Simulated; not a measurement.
**Sr2GaSbO6 (I4/m): the LDA gap against the wavefunction cutoff**

Wanted: the cheapest wavefunction cutoff that holds the LDA gap of Sr2GaSbO6 (I4/m).

Calculated with an electronic-structure code; DFT, LDA, plane waves, PAW; PAW set soft_1.

Report form: the programs' logs are mostly left out.

## 1. Starting point

It takes space group I4/m (No. 87, tetragonal). The conventional cell has a = 5.595 Å, b = 5.595 Å, c = 8.106 Å, α = 90.00°, β = 90.00°, γ = 90.00°. Nearest to Sr lie 12 O at 2.61 to 3.07 Å. Ga has 6 O at 2.00 to 2.04 Å nearest. Nearest to Sb lie 6 O at 2.01 Å. Nearest to O lie 1 Ga at 2.00 Å and 1 Sb at 2.01 Å and 4 Sr at 2.61 to 3.07 Å. O has 1 Sb at 2.01 Å and 1 Ga at 2.04 Å and 4 Sr at 2.80 Å nearest. Farther neighbours and most contacts between anions are not listed.

The cell and positions are those that the Materials Project relaxed with its own functionals (PBE, PBE+U or r2SCAN), kept fixed. Spin-orbit coupling is left out unless a step names it.

## 2. Wavefunction cutoff: 190 eV

input.yaml reads:

```yaml
crystal:
  lattice:
    - [-2.797294, 2.797294, 4.052986]
    - [2.797294, -2.797294, 4.052986]
    - [2.797294, 2.797294, -4.052986]
  atoms:
    - { symbol: Sr, position: [0.75, 0.25, 0.5] }
    - { symbol: Sr, position: [0.25, 0.75, 0.5] }
    - { symbol: Ga, position: [0.0, 0.0, 0.0] }
    - { symbol: Sb, position: [0.5, 0.5, 0.0] }
    - { symbol: O, position: [0.791948, 0.708613, 0.500561] }
    - { symbol: O, position: [0.291387, 0.791948, 0.083335] }
    - { symbol: O, position: [0.708613, 0.208052, 0.916665] }
    - { symbol: O, position: [0.208052, 0.291387, 0.499439] }
    - { symbol: O, position: [0.747908, 0.747908, 0.0] }
    - { symbol: O, position: [0.252092, 0.252092, 0.0] }
kpoints:
  mp_grid: { grid: [6, 6, 6] }
  band_path:
    path:
      - [0.0, 0.0, 0.0]
      - [0.0, 0.0, 0.5]
      - [0.25, 0.25, 0.25]
      - [0.0, 0.5, 0.0]
      - [0.5, 0.5, -0.5]
      - [0.36908746, 0.63091254, -0.36908746]
      - [-0.36908746, 0.36908746, 0.36908746]
      - [-0.23817492, 0.23817492, 0.5]
      - [0.0, 0.0, 0.1666666667]
    npoints: 1
hamiltonian:
  xc: lda
  pseudopotentials: { kind: paw, paw: { folder: soft_1 }, xc_functional: pbe }
scf:
  occupations: { method: fermi_dirac, width: 0.02 }
  n_extra_bands: 7
  max_iter: 80
output:
  eigenvalues: true
basis:
  ecutwfc: 190.0
```

The run is started by

```bash
> dft run input.yaml --threads 24 --pin off --max-ram 82944MiB --backend cuda --events-out ev --progress --plain --runs-dir out --devices 1 --max-vram 78GiB
```

Wall time 1.7 s (1 × NVIDIA GB200 (shared by 2 runs) with 24 threads of Arm Neoverse V2, shared host); peak memory 1 GiB.

This step gave:

* gap: 0.5650 eV
* valence top at: M
* conduction bottom at: Γ
* least direct gap: 0.6300 eV

The gap is indirect, with the least direct gap 0.07 eV higher.

## 3. Wavefunction cutoff: 290 eV

Edit input.yaml of step 2 so:

```diff
@@ -34,3 +34,3 @@
 scf:
-  occupations: { method: fermi_dirac, width: 0.02 }
+  occupations: { method: fixed }
   n_extra_bands: 7
@@ -40,2 +40,2 @@
 basis:
-  ecutwfc: 190.0
+  ecutwfc: 290.0
```

Run time: 1.9 s. Hardware: 1 × NVIDIA GB200 (shared by 2 runs) with 24 threads; peak memory 1 GiB; 18 s of CPU time.

Numbers from this step:

| Item | Value |
| --- | --- |
| gap | 1.154 eV |
| valence top at | k = (0.000, 0.000, 0.167) |
| conduction bottom at | Γ |
| least direct gap | 1.156 eV |

The gap is 1.154 eV, +0.589 eV from the run before at this level.

## 4. Wavefunction cutoff: 420 eV (the default)

input.yaml, the sections that differ from step 3:

```yaml
kpoints:
  mp_grid: { grid: [6, 6, 6] }
  band_path:
    path:
      - [[0.0, 0.0, 0.0], [0.0, 0.0, 0.5], [0.25, 0.25, 0.25], [0.0, 0.5, 0.0], [0.0, 0.0, 0.0], [0.5, 0.5, -0.5], [0.36908746, 0.63091254, -0.36908746]]
      - [[-0.36908746, 0.36908746, 0.36908746], [0.0, 0.0, 0.0]]
      - [[0.0, 0.0, 0.5], [-0.23817492, 0.23817492, 0.5]]
      - [[0.5, 0.5, -0.23817492], [0.5, 0.5, -0.5]]
    npoints: 10
scf:
  occupations: { method: fermi_dirac, width: 0.02 }
  n_extra_bands: 7
# crystal, hamiltonian, output: as in step 3
# basis: removed
```

Elapsed: 3 s, on 1 × NVIDIA GB200 (shared by 2 runs) with 24 threads; peak memory 0.97 GiB.

Numbers from this step:

| Item | Value |
| --- | --- |
| gap | 1.206 eV |
| valence top at | k = (0.000, 0.000, 0.167) |
| conduction bottom at | Γ |
| least direct gap | 1.209 eV |

The gap is 1.206 eV, +0.052 eV from the run before at this level.

## 5. Wavefunction cutoff: 630 eV

input.yaml, the sections that differ from step 4:

```yaml
kpoints:
  mp_grid: { grid: [6, 6, 6] }
  band_path:
    path:
      - [0.0, 0.0, 0.0]
      - [0.0, 0.0, 0.5]
      - [0.25, 0.25, 0.25]
      - [0.0, 0.5, 0.0]
      - [0.5, 0.5, -0.5]
      - [0.36908746, 0.63091254, -0.36908746]
      - [-0.36908746, 0.36908746, 0.36908746]
      - [-0.23817492, 0.23817492, 0.5]
      - [0.0, 0.0, 0.1666666667]
    npoints: 1
scf:
  occupations: { method: fixed }
  n_extra_bands: 7
  max_iter: 80
basis:
  ecutwfc: 630.0
# crystal, hamiltonian, output: as in step 4
```

Elapsed: 2.1 s, on 1 × NVIDIA GB200 (shared by 2 runs) with 24 threads; peak memory 1 GiB; 15 s of CPU time.

This step gave:

```
gap                  : 1.207 eV
valence top at       : k = (0.000, 0.000, 0.167)
conduction bottom at : Γ
least direct gap     : 1.210 eV
```

The gap is 1.207 eV, +0.001 eV from the run before at this level.

## 6. The series

Differences are against the last row; a negative gap means that bands overlap, and a run with a band path holds that path's time. Times are wall times on 1 × NVIDIA GB200 (shared by 2 runs) with 24 threads of Arm Neoverse V2, shared host, good to a factor of about two.

```tsv
wavefunction cutoff	gap (eV)	direct gap (eV)	gap error (eV)	energy error (meV/atom)	irreducible k	time
190 eV	0.565	0.630	−0.642	+6062.0	36	1.7 s
290 eV	1.154	1.156	−0.053	+326.7	36	1.9 s
420 eV	1.206	1.209	−0.001	+3.5	36	3 s
630 eV	1.207	1.210	+0.000	+0.0	36	2.1 s
```

## 7. Summary of results

```yaml
190_ev: 0.565 eV
290_ev: 1.154 eV
420_ev: 1.206 eV
630_ev: 1.207 eV
```

**Reading.** The gap holds to 0.02 eV from 420 eV on. At 190 eV the gap is off by −0.642 eV and the energy by +6062 meV/atom.

[Paths, hosts, dates, memory and timing lines, banners, echoed tables and standing remarks are left out of the program output.]

[Logs are printed without paths, hosts, clocks, repeated set-up lines and the standing remarks that a program may print on its own settings, such as how far it seeks lower states.]

[Runs of the session that timed out or met a known fault of the program may be left out.]

[Cells called generated may have been cut or substituted from an entry of the Crystallography Open Database or the Materials Project.]

[Hosts, paths, dates, database ids (printed as entryN), source tags and the programs' standing remarks are cut or masked in the printed files.]
